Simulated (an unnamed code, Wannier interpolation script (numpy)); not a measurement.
# MnRh: Hall response at cheaper and tighter settings, part 2 of 3

Cheaper and tighter settings are run for MnRh. Which results move, and what do they cost?

unnamed code; PBEsol, plane waves, spinors with spin–orbit coupling; Wannier interpolation.

So far. Step 5 (The state with spin–orbit coupling, the unnamed code): Against the run before, the free energy moves by -306 meV an atom.

## Step 6: Overlaps and projections

Level of this step: PBEsol plane-wave DFT on spinors with spin-orbit coupling, norm-conserving fully relativistic potentials; Wannier functions (unnamed code).

The Wannier step is made anew for this run.

Trial orbitals: Mn 4s, Mn 4p, Mn 3d, Rh 5s, Rh 5p and Rh 4d (36 spinor functions). The windows are counted from the Fermi energy of the run before: outer to 43.4 eV above it, frozen to 3.0 eV.

Contents of input.yaml:

```yaml
crystal:
  lattice:
    - [2.7789296501, 0.0, 0.0]
    - [0.0, 2.7789296501, 0.0]
    - [0.0, 0.0, 3.56]
  atoms:
    - { symbol: Mn, position: [0.0, 0.0, 0.0], spin: 3.5, spin_axis: [0.0, 0.0, 1.0] }
    - { symbol: Rh, position: [0.5, 0.5, 0.5] }
kpoints:
  mp_grid: { grid: [8, 8, 6] }
scf:
  occupations: { method: fermi_dirac, width: 0.05 }
  n_extra_bands: 22
  max_iter: 120
hamiltonian:
  xc: pbesol
  pseudopotentials: { kind: nc_fr }
magnetization:
  noncollinear: true
  spin_orbit: true
basis:
  ecutwfc: 1040.0
checkpoint:
  read: ck
  post_process_only: true
output:
  wannier:
    kmesh: [5, 5, 4]
    projections:
      - { species: Mn, l: s, shell: 4 }
      - { species: Mn, l: p, shell: 4 }
      - { species: Mn, l: d, shell: 3 }
      - { species: Rh, l: s, shell: 5 }
      - { species: Rh, l: p, shell: 5 }
      - { species: Rh, l: d, shell: 4 }
    seedname: w
    disentanglement:
      window: [10.74, 62.33]
      frozen_window: [10.74, 21.97]
      conv_tol: 1.0e-07
      mix: 0.5
    minimise: true
    conv_tol: 1.0e-05
    max_iter: 1500
    write_tb: true
    ahc: { kmesh: [15, 15, 12], sigma_tolerance_s_per_cm: 10.0 }
```

Started as:

```sh
$ dft run input.yaml --threads 2 --pin off --max-ram 5120MiB --backend cpu --events-out ev --progress --plain --runs-dir out
```

Numbers of over 12 decimals in the logs are rounded to 6 here.

The program printed:

```text
[...]
Mn: the file doesn't list 4p, so it is added from the neutral free atom
Rh: the file doesn't list 5p, so it is added from the neutral free atom
[...]
Crystal: 2 atoms, lattice volume = 27.492 Å³
Basis set: ecut = 1040 eV, 2091 PW (Γ)
Bands: 54, of which v1, the nominal top of the filled ones, is band 32 counted from 1 (31 counted from 0)
Symmetry: 8 space group operations + 8 with time reversal
[...]
k-point 0: bands = [... 28 lower, 18.0738, 18.5381, 19.2020, 19.3623, 19.3699, 19.5119, 20.6892, 21.4609, ... 18 higher]
  k-point 1: bands = [... 28 lower, 17.9254, 18.5852, 19.0010, 19.1076, 19.1543, 19.1629, 20.4356, 21.1087, ... 18 higher]
  k-point 2: bands = [... 28 lower, 17.6284, 18.1796, 18.3115, 18.6733, 18.7752, 18.8875, 19.0433, 19.1595, ... 18 higher]
  k-point 59: bands = [... 28 lower, 18.1953, 18.2582, 18.2752, 18.4548, 19.7830, 19.9688, 21.0067, 21.9764, ... 18 higher]
[...]
[key lines of the parts left out:]
Magnetization: |M| = 3.5129 μB,  M = (+0.0000, -0.0000, +3.5129) μB
Free energy (F): -6149.169587 eV
Fermi energy:    18.973362 eV
```

The job ended after 9.5 min (2 threads of Arm Neoverse V1, shared host; peak memory 1.3 GiB).

Read from the output:

```yaml
gauge_invariant_spread: 25.07 Å²
total_spread: 31.41 Å²
line_searches_of_the_spread: 51
subspace_iterations: 185
mean_miss_of_frozen_states_between_mesh_points: 0.004364 eV
```

The run warns that some states missed the solver's threshold; the test on the path below shows whether that reached the model.

## Step 7: Sums over the zone

The script again builds its own model from the overlaps and sums it.

Contents of berry.in:

```
seed = w
model = projections
fermi_energy = 18.97336
temperature = 300
threads = 2
electrons = 16
moments = 0.000 0.000 3.101  -0.000 0.000 0.170
meshes = 20 20 16  35 35 28  55 55 44
reduce_mesh = true
outer_window = 10.74 62.28
frozen_window = 10.74 21.97
subspace_iterations = 15
spread_steps = 150
start = atomic
l_leaves_out = 2 5  # p shells of the metals
broadening = 0.1
plane = -0.5 -0.5 -0.0  1 0 0  0 1 0
plane_points = 61
node_window = 0.2
node_mesh = 14
tight_binding_limit = true
bands_file = bands.tsv
path = 0 0 0  0 0.5 0  0.5 0.5 0  0 0 0  0 0 0.5  0 0.5 0.5
check_window = 1.5
```

Started as:

```sh
$ python berry.py berry.in
```

The program printed:

```text
Wannier interpolation of Berry-phase quantities

 bands 88, functions 36, k-points 100 (5 5 4), neighbours 6
 states in the outer window: 64 to 71; frozen: 20 to 24
 subspace: Omega_I = 25.0614 A^2 after 15 iterations; least singular value of the projections 5.30e-02; spread descent 59 steps; share on the trial orbitals 0.9883
 total spread 40.6316 A^2
   n      centre (A)                     spread (A^2)
   1   -0.0001   -0.0001   -0.0001     1.4100
   2    0.0002   -0.0002    0.0002     1.4331
   3    0.0000    0.0000    0.0001     1.7263
   4    0.0000    0.0000   -0.0005     1.7953
   5    0.0001    0.0000    0.0000     1.6164
   6   -0.0003    0.0000    0.0000     1.7404
[...]
sums are averaged over 16 operations of the point group (8 with time reversal)
 Fermi level of the model for 16 electrons at 300 K: 18.9788 eV (+5 meV from the typed one)

 bands on the path within 1.5 eV of the Fermi level: miss against the run's own, r.m.s. 13.8 meV, largest 101 meV (1190 levels)
 model ready after 15 s

 anomalous Hall conductivity at the Fermi level (S/cm)
   mesh            T = 0: yz          zx          xy    |  T: yz          zx          xy       seconds   points summed
   20   20   16          0.0         0.0     -1307.6  |         0.0         0.0     -1012.9       9.2      6400
   35   35   28          0.0         0.0      -956.4  |         0.0         0.0      -336.5       5.8      4000
   55   55   44          0.0         0.0     -1036.4  |         0.0         0.0     -1054.9      17.7     12600
 mesh 20 20 16: spin Hall z:xy x:yz y:zx     377.5    2211.7     -51.5; orbital    2072.2    2291.0    2045.9; Nernst   0.000   0.000  -1.502
 mesh 35 35 28: spin Hall z:xy x:yz y:zx     373.9    2108.3      99.5; orbital    2144.7    2252.1    2408.7; Nernst   0.000   0.000   9.296
 mesh 55 55 44: spin Hall z:xy x:yz y:zx     425.0    2286.2     111.2; orbital    2131.2    2220.4    2366.9; Nernst   0.000   0.000   0.889
 without the off-diagonal position elements, mesh 35 35 28, at T:         0.0         0.0      -332.4
 largest part removed by the averaging on the shifted mesh 20 20 16 (noise of model and mesh): ahc 75, shc 205, ohc 418

 at the Fermi level, T = 300 K: states below 16.000, density of states 2.518 /eV a cell
 anomalous Nernst conductivity yz zx xy (A/(m K)):     0.000     0.000     0.889
 plasma energies xx yy zz (eV):    6.040    6.040    6.799
 spin moment of the model (muB):    0.000    0.000    3.461
 orbital moment about the atoms (muB):   0.0000   0.0000   0.0204
 spin Hall conductivity ((hbar/e) S/cm); rows current, columns field
   x         0.0        0.0        0.0
             0.0        0.0     2286.2
             0.0     -111.2        0.0
   y         0.0        0.0    -2286.2
             0.0        0.0        0.0
           111.2        0.0        0.0
   z         0.0      425.0        0.0
          -425.0        0.0        0.0
             0.0        0.0        0.0
 orbital (atom-centred) Hall conductivity ((hbar/e) S/cm); rows current, columns field
   x         0.0        0.0        0.0
             0.0        0.0     2220.4
             0.0    -2366.9        0.0
   y         0.0        0.0    -2220.4
             0.0        0.0        0.0
          2366.9        0.0        0.0
   z         0.0     2131.2        0.0
         -2131.2        0.0        0.0
             0.0        0.0        0.0
[...]
curvature map on 61 x 61 points: largest |Omega| x y z (A^2)        0.0        0.0       64.0

 touching points of neighbouring bands within 0.2 eV: 40 found (10 s; the search isn't exhaustive)
    k (fractional)              lower band  E-EF (eV)  Chern number
  -0.1328  -0.4937   0.5000       16       0.174 line or unresolved
  -0.4937  -0.1328  -0.5000       16       0.174 line or unresolved
   0.0000   0.0000  -0.4169       19      -0.188       +1
  -0.4119  -0.4254   0.0000       11      -0.112 line or unresolved
   0.0000   0.0000  -0.2053       17       0.084 line or unresolved
  -0.4377   0.4351   0.0000       12       0.199 line or unresolved
   0.4351  -0.4377   0.0000       12       0.199 line or unresolved
   0.5000   0.5000   0.0795       11       0.055       +1
   0.4239  -0.4239   0.1073       13      -0.071       +1
  -0.4239   0.4239   0.1073       13      -0.071       +1
   0.4358   0.0287  -0.5000       15      -0.008 line or unresolved
   0.0287   0.4358   0.5000       15      -0.008 line or unresolved
   0.4239  -0.4239  -0.1073       13      -0.071       -1
  -0.4239   0.4239  -0.1073       13      -0.071       -1
   0.3935   0.0000   0.2071       17      -0.027       +1
   0.0000   0.3935   0.2071       17      -0.027       +1
   0.0284  -0.0623   0.0000       15       0.122 line or unresolved
  -0.0623   0.0284   0.0000       15       0.122 line or unresolved
  -0.4239  -0.4239   0.1073       13      -0.071       +1
  -0.3692  -0.3692   0.3845       16       0.001 line or unresolved
  -0.3935   0.0000   0.2071       17      -0.027       +1
   0.0000  -0.3935   0.2071       17      -0.027       +1
  -0.0448   0.0000   0.3660       19      -0.091       +1
   0.0000  -0.0448   0.3660       19      -0.091       +1
   0.0101   0.0711   0.0000       15       0.113 line or unresolved
   0.0711   0.0101   0.0000       15       0.113 line or unresolved
  -0.2542  -0.0065   0.5000       17       0.032 line or unresolved
  -0.0065  -0.2542   0.5000       17       0.032 line or unresolved
   0.2572  -0.0061  -0.5000       17       0.040 line or unresolved
  -0.0061   0.2573   0.5000       17       0.041 line or unresolved
  -0.4239  -0.4239  -0.1073       13      -0.071       -1
  -0.3692   0.3692  -0.3845       16       0.001 line or unresolved
   0.3692  -0.3692  -0.3845       16       0.001 line or unresolved
   0.3935   0.0000  -0.2071       17      -0.027       -1
   0.0000   0.3935  -0.2071       17      -0.027       -1
  -0.4320   0.0000  -0.2978       17       0.134       +1
   0.0000  -0.4320  -0.2978       17       0.134       +1
   0.0000   0.0000  -0.1282       15       0.166       +1
  -0.3497  -0.1026   0.3103       16       0.028       +1
  -0.1026  -0.3497   0.3103       16       0.028       +1

 done after 68 s
```

The job ended after 69 s (2 threads; peak memory 0.43 GiB).

The model follows the run's bands within 1.5 eV of the Fermi energy to 14 meV r.m.s. and 101 meV at worst, inside the 50 and 400 meV that were set as limits.

On the meshes from coarse to fine the Hall conductivity along the spin axis at 300 K reads -1013, -337 and -1055 S/cm. The last step changes it by about 68 %, so the sum is not converged.

On the meshes from coarse to fine the spin Hall component z:xy at 300 K reads 378, 374 and 425 (hbar/e) S/cm. The last step changes it by about 12 %, so the sum is not converged.

## Step 8: Self-consistent run, the unnamed code

The chain is run anew with the cutoff, the self-consistent mesh, the Wannier mesh and the top of the frozen window raised together, so their effects aren't told apart.

Starting order: parallel moments, majority spin along (0.00, 0.00, 1.00).

input.yaml, the sections that differ from step 6:

```yaml
kpoints:
  mp_grid: { grid: [10, 10, 8] }
  band_path:
    path:
      - [0.0, 0.0, 0.0]
      - [0.0, 0.5, 0.0]
      - [0.5, 0.5, 0.0]
      - [0.0, 0.0, 0.0]
      - [0.0, 0.0, 0.5]
      - [0.0, 0.5, 0.5]
    npoints: 15
basis:
  ecutwfc: 1310.0
output:
  write_bands: true
  eigenvalues: true
checkpoint:
  write: ck
# crystal, scf, hamiltonian, magnetization: as in step 6
```

Started as:

```sh
$ dft run input.yaml --threads 2 --pin off --max-ram 5120MiB --backend cpu --events-out ev --progress --plain --runs-dir out
```

The program printed:

```text
[...]
Crystal: 2 atoms, lattice volume = 27.492 Å³
Basis set: ecut = 1310 eV, 2977 PW (Γ)
Bands: 54, of which v1, the nominal top of the filled ones, is band 32 counted from 1 (31 counted from 0)
Symmetry: 8 space group operations + 8 with time reversal
[...]
k-points: 105 of 800 (time reversal used)
Projection manifold: j_resolved (fully-relativistic pseudo-atomic orbitals)
[...]
k-point 0: bands = [... 28 lower, 18.0971, 18.4919, 19.2076, 19.3327, 19.3721, 19.5208, 20.6496, 21.4042, ... 18 higher]
  k-point 1: bands = [... 28 lower, 18.0126, 18.5206, 19.1525, 19.1612, 19.2103, 19.3132, 20.5189, 21.2295, ... 18 higher]
  k-point 2: bands = [... 28 lower, 17.7856, 18.5677, 18.6299, 18.8143, 18.9093, 19.0066, 19.9370, 20.2183, ... 18 higher]
  k-point 104: bands = [... 28 lower, 18.2375, 18.2556, 18.2726, 18.4138, 19.7844, 19.9086, 20.9750, 21.9354, ... 18 higher]
[key lines of the parts left out:]
SCF converged after 13 iterations
Magnetization: |M| = 3.3757 μB,  M = (+0.0000, -0.0000, +3.3757) μB
Free energy (F): -6149.280322 eV
Fermi energy:    18.972573 eV
```

It took 2.7 min on 2 threads; peak memory 1.2 GiB.

Numbers from this step:

```yaml
fermi_energy: 18.97 eV
magnetization: 3.376 μB
```

The run ends ferromagnetic, in the typed pattern.

Against the run before, the free energy moves by -55 meV an atom.

## Step 9: Overlaps and projections

The Wannier step is made anew for this run.

Trial orbitals: Mn 4s, Mn 4p, Mn 3d, Rh 5s, Rh 5p and Rh 4d (36 spinor functions). The windows are counted from the Fermi energy of the run before: outer to 43.4 eV above it, frozen to 4.0 eV.

input.yaml, the sections that differ from step 8:

```yaml
kpoints:
  mp_grid: { grid: [10, 10, 8] }
checkpoint:
  read: ck
  post_process_only: true
output:
  wannier:
    kmesh: [6, 6, 5]
    projections:
      - { species: Mn, l: s, shell: 4 }
      - { species: Mn, l: p, shell: 4 }
      - { species: Mn, l: d, shell: 3 }
      - { species: Rh, l: s, shell: 5 }
      - { species: Rh, l: p, shell: 5 }
      - { species: Rh, l: d, shell: 4 }
    seedname: w
    disentanglement:
      window: [10.76, 62.33]
      frozen_window: [10.76, 22.97]
      conv_tol: 1.0e-07
      mix: 0.5
    minimise: true
    conv_tol: 1.0e-05
    max_iter: 1500
    write_tb: true
    ahc: { kmesh: [18, 18, 15], sigma_tolerance_s_per_cm: 25.0 }
# crystal, scf, hamiltonian, magnetization, basis: as in step 8
```

The program printed:

```text
Mn: the file doesn't list 4p, so it is added from the neutral free atom
Rh: the file doesn't list 5p, so it is added from the neutral free atom
[...]
Crystal: 2 atoms, lattice volume = 27.492 Å³
Basis set: ecut = 1310 eV, 2977 PW (Γ)
Bands: 54, of which v1, the nominal top of the filled ones, is band 32 counted from 1 (31 counted from 0)
Symmetry: 8 space group operations + 8 with time reversal
[...]
k-point 0: bands = [... 28 lower, 18.0971, 18.4919, 19.2076, 19.3327, 19.3721, 19.5208, 20.6496, 21.4042, ... 18 higher]
  k-point 1: bands = [... 28 lower, 18.0126, 18.5206, 19.1525, 19.1612, 19.2103, 19.3132, 20.5189, 21.2295, ... 18 higher]
  k-point 2: bands = [... 28 lower, 17.7856, 18.5677, 18.6299, 18.8143, 18.9093, 19.0066, 19.9370, 20.2183, ... 18 higher]
  k-point 104: bands = [... 28 lower, 18.2375, 18.2556, 18.2726, 18.4138, 19.7844, 19.9086, 20.9750, 21.9354, ... 18 higher]
[...]
[key lines of the parts left out:]
Magnetization: |M| = 3.3757 μB,  M = (-0.0000, -0.0000, +3.3757) μB
Free energy (F): -6149.280322 eV
Fermi energy:    18.972573 eV
```

It took 9.6 min on 2 threads; peak memory 2.8 GiB.

Numbers from this step:

```
gauge-invariant spread                         : 25.89 Å²
total spread                                   : 32.53 Å²
line searches of the spread                    : 39
subspace iterations                            : 253
mean miss of frozen states between mesh points : 0.003624 eV
```

The run warns that some states missed the solver's threshold; the test on the path below shows whether that reached the model.

[end of part 2 of 3]

[Logs and program files are shortened in this print: banners, set-up blocks, solver, clock and traceback lines can be left out without a mark of their own.]

[Logs are printed without paths, hosts, clocks, repeated set-up lines and the standing remarks that a program may print on its own settings, such as how far it seeks lower states.]

[Hosts, paths, dates, database ids (printed as entryN), source tags and the programs' standing remarks are cut or masked in the printed files.]

[Where a cell is said to come from a database of computed structures, the database is the Materials Project.]

[Lattice constants of own cells that a recipe calls measured were typed without a cited source.]
